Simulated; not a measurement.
# Preparing RbIO3 (R3m) as a host crystal

Before any defect goes in: RbIO3 (R3m) at rest, and how it screens a charge.

Main program and level: unnamed code; plane-wave PAW DFT, PBEsol; relaxation of the host's cell and atoms, in the first sound run; inputs show where later runs differ.

Most raw output is cut from this account.

### Step 1. The starting structure

The structure is trigonal, space group R3m (No. 160). The conventional cell has a = 6.375 Å, b = 6.375 Å, c = 7.866 Å, α = 90.00°, β = 90.00°, γ = 120.00°. Rb has 12 O at 3.09 to 3.36 Å nearest. Nearest to I lie 3 O at 1.82 Å. Nearest to O lie 2 I at 1.82 to 2.73 Å and 4 Rb at 3.09 to 3.36 Å. Farther neighbours and most contacts between anions are not listed.

### Step 2. Host cell relaxation

Cell and atoms are relaxed together, until forces and stress fall under their thresholds.

File cell/input.yaml:

```yaml
crystal:
  lattice:
    - [3.1877289, 1.8404362, 2.6221107]
    - [-3.1877289, 1.8404362, 2.6221107]
    - [0.0, -3.6808723, 2.6221107]
  atoms:
    - { symbol: Rb, position: [0.51564295, 0.51564295, 0.51564295] }
    - { symbol: I, position: [0.0010502, 0.0010502, 0.0010502] }
    - { symbol: O, position: [0.03653259, 0.60194167, 0.03653259] }
    - { symbol: O, position: [0.03653259, 0.03653259, 0.60194167] }
    - { symbol: O, position: [0.60194167, 0.03653259, 0.03653259] }
basis:
  ecutwfc: 420
  xc_grid: 2
hamiltonian:
  xc: pbesol
kpoints:
  mp_grid: { grid: [6, 6, 6] }
scf:
  occupations: { method: fixed }
  max_iter: 100
relax:
  f_tol: 0.005
  max_steps: 60
  cell: {}
output:
  forces: true
  stress: true
checkpoint:
  write: "../cell.run"
  compress: false
  write_wavefunctions: false
  write_every: 100000
```

Started as:

```
$ dft run input.yaml --threads 32 --pin off --max-ram 84787MiB --backend cpu --events-out ev --progress --plain --runs-dir out
```

It took 2.4 s on 32 threads of Arm Neoverse V2, shared host; peak memory 0.25 GiB; 50 s of CPU time.

Step by step:

```
step  energy less that of the first step (eV)  largest force component (eV/Å)  pressure (GPa)  volume (Å³)
   1                                   0.0000                          0.6405            0.92        92.30
   2                                  -0.0199                          0.3724            0.66        90.35
   3                                  -0.0217                          0.1233           -0.15        90.41
   4                                  -0.0225                          0.0029           -0.02        90.31
   5                                  -0.0177                          0.0024           -0.11        90.31
   6                                  -0.0186                          0.0044           -0.01        90.02
  7*                                  -0.0178                          0.0044           -0.02        90.02
```

Relaxation steps marked * repeat the geometry before them on a plane-wave basis chosen anew for their cell, so energy and pressure can jump there. The log counts 2 steps on a newly chosen plane-wave basis, not all of them marked here; energy and pressure can jump at such steps.

Forces are held to the 6 operations that the run works with; a distortion that breaks them can't arise in this run.

```
conventional cell, symmetrised  before  after  change
                         a (Å)   6.375  6.310  -1.0 %
                         b (Å)   6.375  6.310  -1.0 %
                         c (Å)   7.866  7.833  -0.4 %
              volume (Å³/atom)   18.46  18.00  -2.5 %
```

The atoms that moved most (Å, as changes of fractional coordinates times the final cell):

```
atom      dx      dy      dz  length
  O5  -0.027  -0.015  -0.001   0.031
  O4   0.000   0.031  -0.001   0.031
  O3   0.027  -0.015  -0.001   0.031
  I2   0.000   0.000   0.013   0.013
 Rb1   0.000   0.000  -0.010   0.010
```

Final coordinates:

```xyz
5
Lattice="3.1549 1.8215 2.6109 -3.1549 1.8215 2.6109 0.0000 -3.6429 2.6109" Properties=species:S:1:pos:R:3 pbc="T T T"
Rb    0.0000    0.0000    4.0287
I     0.0000    0.0000    0.0215
O    -1.7571    1.0144    1.7613
O     0.0000   -2.0289    1.7613
O     1.7571    1.0144    1.7613
```

This step gave:

```yaml
pressure: -0.01560 GPa
```

The relaxation ends with a largest force component of 0.0044 eV/Å and a pressure of -0.02 GPa.

### Step 3. Dielectric tensors of the host

The response to a uniform electric field gives the electronic dielectric tensor.

This step: plane-wave PAW DFPT, PBEsol; dielectric tensors, Born charges and zone-centre modes of the host.

File eps/input.yaml:

```yaml
crystal:
  lattice:
    - [3.1548727064, 1.8214666229, 2.610883741]
    - [-3.1548727064, 1.8214666229, 2.610883741]
    - [0.0, -3.642933196, 2.6108837757]
  atoms:
    - { symbol: Rb, position: [0.5143537964, 0.5143537964, 0.5143537964] }
    - { symbol: I, position: [0.0027504219, 0.0027504219, 0.0027504219] }
    - { symbol: O, position: [0.03921915, 0.5961574818, 0.03921915] }
    - { symbol: O, position: [0.03921915, 0.03921915, 0.5961574818] }
    - { symbol: O, position: [0.5961574818, 0.03921915, 0.03921915] }
basis:
  ecutwfc: 420
hamiltonian:
  xc: pbesol
kpoints:
  mp_grid: { grid: [6, 6, 6] }
scf:
  occupations: { method: fixed }
  max_iter: 100
phonons:
  method: dfpt
  dielectric: true
  rigid_motions: translations
```

The job ended after 16 s (32 threads; peak memory 1.2 GiB).

Electronic dielectric tensor:

```
4.11 0.00 0.00
0.00 4.11 0.00
0.00 0.00 3.51
```

Static dielectric tensor:

```
9.15 0.00 0.00
0.00 9.15 0.00
0.00 0.00 7.48
```

The principal values of the electronic dielectric tensor are 3.51, 4.11 and 4.11. The principal values of the static dielectric tensor are 7.48, 9.15 and 9.15.

### Step 4. Defect free supercell on its symmetric sites

This cell, the one that will hold the defects, is built from the relaxed host. It is run at the k-points of the defect runs; forces that show here come from the change of settings, chiefly the coarser sampling.

This step: plane-wave PAW DFT, PBEsol; single point of the defect-free supercell.

System of this step: RbIO3 (R3m). The cell holds 135 atoms: 27 Rb, 27 I and 81 O. Its edges and angles: a = 13.446 Å, b = 13.446 Å, c = 13.446 Å, α = 89.5°, β = 89.5°, γ = 89.5°.

File pristine.point/input.yaml:

```yaml
crystal:
  lattice:
    - [9.4646181191, 5.4643998686, 7.832651223]
    - [-9.4646181191, 5.4643998686, 7.832651223]
    - [0.0, -10.9287995879, 7.8326513272]
  atoms:
    - { symbol: Rb, position: [0.1714512655, 0.1714512655, 0.1714512655] }
    - { symbol: I, position: [0.0009168073, 0.0009168073, 0.0009168073] }
    - { symbol: O, position: [0.01307305, 0.1987191606, 0.01307305] }
    - { symbol: O, position: [0.01307305, 0.01307305, 0.1987191606] }
    - { symbol: O, position: [0.1987191606, 0.01307305, 0.01307305] }
    - { symbol: Rb, position: [0.1714512655, 0.1714512655, 0.5047845988] }
    - { symbol: I, position: [0.0009168073, 0.0009168073, 0.3342501406] }
    - { symbol: O, position: [0.01307305, 0.1987191606, 0.3464063833] }
    - { symbol: O, position: [0.01307305, 0.01307305, 0.5320524939] }
    - { symbol: O, position: [0.1987191606, 0.01307305, 0.3464063833] }
    - { symbol: Rb, position: [0.1714512655, 0.1714512655, 0.8381179321] }
    - { symbol: I, position: [0.0009168073, 0.0009168073, 0.667583474] }
    - { symbol: O, position: [0.01307305, 0.1987191606, 0.6797397167] }
    - { symbol: O, position: [0.01307305, 0.01307305, 0.8653858273] }
    - { symbol: O, position: [0.1987191606, 0.01307305, 0.6797397167] }
    - { symbol: Rb, position: [0.1714512655, 0.5047845988, 0.1714512655] }
    - { symbol: I, position: [0.0009168073, 0.3342501406, 0.0009168073] }
    - { symbol: O, position: [0.01307305, 0.5320524939, 0.01307305] }
    - { symbol: O, position: [0.01307305, 0.3464063833, 0.1987191606] }
    - { symbol: O, position: [0.1987191606, 0.3464063833, 0.01307305] }
    - { symbol: Rb, position: [0.1714512655, 0.5047845988, 0.5047845988] }
    - { symbol: I, position: [0.0009168073, 0.3342501406, 0.3342501406] }
    - { symbol: O, position: [0.01307305, 0.5320524939, 0.3464063833] }
    - { symbol: O, position: [0.01307305, 0.3464063833, 0.5320524939] }
    - { symbol: O, position: [0.1987191606, 0.3464063833, 0.3464063833] }
    - { symbol: Rb, position: [0.1714512655, 0.5047845988, 0.8381179321] }
    - { symbol: I, position: [0.0009168073, 0.3342501406, 0.667583474] }
    - { symbol: O, position: [0.01307305, 0.5320524939, 0.6797397167] }
    - { symbol: O, position: [0.01307305, 0.3464063833, 0.8653858273] }
    - { symbol: O, position: [0.1987191606, 0.3464063833, 0.6797397167] }
[... 99 atom lines left out ...]
    - { symbol: O, position: [0.8653858273, 0.6797397167, 0.3464063833] }
    - { symbol: Rb, position: [0.8381179321, 0.8381179321, 0.8381179321] }
    - { symbol: I, position: [0.667583474, 0.667583474, 0.667583474] }
    - { symbol: O, position: [0.6797397167, 0.8653858273, 0.6797397167] }
    - { symbol: O, position: [0.6797397167, 0.6797397167, 0.8653858273] }
    - { symbol: O, position: [0.8653858273, 0.6797397167, 0.6797397167] }
basis:
  ecutwfc: 420
  xc_grid: 2
hamiltonian:
  xc: pbesol
kpoints:
  mp_grid: { grid: [1, 1, 1] }
scf:
  occupations: { method: fermi_dirac, width: 0.01 }
  max_iter: 80
output:
  forces: true
checkpoint:
  write: "../pristine.point.run"
  compress: false
  write_wavefunctions: false
  write_every: 100000
```

Started as:

```
$ dft run input.yaml --threads 32 --pin off --max-ram 84787MiB --backend cuda --events-out ev --progress --plain --runs-dir out --max-vram 78GiB
```

Run time: 1.4 s. Hardware: 1 × NVIDIA GB200 with 32 threads; peak memory 1.3 GiB.

Force (size) by element, in eV/Å:

```
element  atoms   mean  spread (r.m.s.)  least  largest
     Rb     27  0.001            0.000  0.001    0.001
      I     27  0.142            0.000  0.142    0.142
      O     81  0.136            0.000  0.136    0.136
```

The atoms with the largest values:

```
atom         x, y, z (Å)         force (eV/Å)
  I2    0.00, 0.00, 0.02  0.000, 0.000, 0.142
  I7   0.00, -3.64, 2.63  0.000, 0.000, 0.142
 I12   0.00, -7.29, 5.24  0.000, 0.000, 0.142
 I17   -3.15, 1.82, 2.63  0.000, 0.000, 0.142
 I27  -3.15, -5.46, 7.85  0.000, 0.000, 0.142
 I32   -6.31, 3.64, 5.24  0.000, 0.000, 0.142
 I22  -3.15, -1.82, 5.24  0.000, 0.000, 0.142
 I37   -6.31, 0.00, 7.85  0.000, 0.000, 0.142
```

### Step 5. Defect free supercell relaxed from displaced atoms

This step: plane-wave PAW DFT, PBEsol; relaxation of the defect-free supercell from random displacements, a test of the host's stability.

pristine.rattled/input.yaml, as its differences from pristine.point/input.yaml of step 4:

```diff
@@ -55,4 +55,8 @@
   forces: true
+relax:
+  f_tol: 0.015
+  max_steps: 120
+  random_displacement: { amplitude: 0.06, seed: 2957 }
 checkpoint:
-  write: "../pristine.point.run"
+  write: "../pristine.rattled.run"
   compress: false
```

It took 4.4 s on 1 × NVIDIA GB200 with 32 threads; peak memory 1.3 GiB.

Step by step:

```
step  energy less that of the first step (eV)  largest force component (eV/Å)
   1                                   0.0000                          4.3047
   2                                  -2.2465                          1.4088
   3                                  -3.7000                          0.0703
   4                                  -3.7083                          0.0048
   5                                  -3.7083                          0.0048
```

The relaxation ends 27 meV an atom lower than the displaced start, with a largest force component of 0.0048 eV/Å.

### Step 6. Summary of results

```yaml
primitive_cell_vectors_lengths: 4.482, 4.482, 4.482 Å
electronic_dielectric_constant: principal values (3.51, 4.11, 4.11)
static_dielectric_constant: principal values (7.48, 9.15, 9.15)
gap_on_the_k_mesh_of_the_response_run_pbesol: 2.47 eV
symmetric_supercell_less_the_displaced_and_relaxed_one: 0.030 eV
```

In words: Step 5: The energy fell by 3.708 eV from the randomly displaced start; against the sites as typed, O63 ends farthest off, by 0.01 Å, once the mean shift is taken out. The displaced cell ends a little lower than the symmetric single point, which was not relaxed at these k-points, and keeps its space group, so no other structure shows. The k-mesh can miss the band edges, so this gap is an upper bound at this level. All at zero temperature.

[Logs are printed without paths, hosts, clocks, repeated set-up lines and the standing remarks that a program may print on its own settings, such as how far it seeks lower states.]

[Hosts, paths, dates, database ids (printed as entryN), source tags and the programs' standing remarks are cut or masked in the printed files.]

[Runs of the host that timed out are not shown.]

[For some hosts the program warned that the k-mesh of the response run may be too coarse for force constants and the static dielectric constant; such warnings are not always shown.]

[The program warned that the k-mesh of a response run behind this text may be too coarse: force constants, and the static dielectric constant and all else formed from them, are not shown converged.]
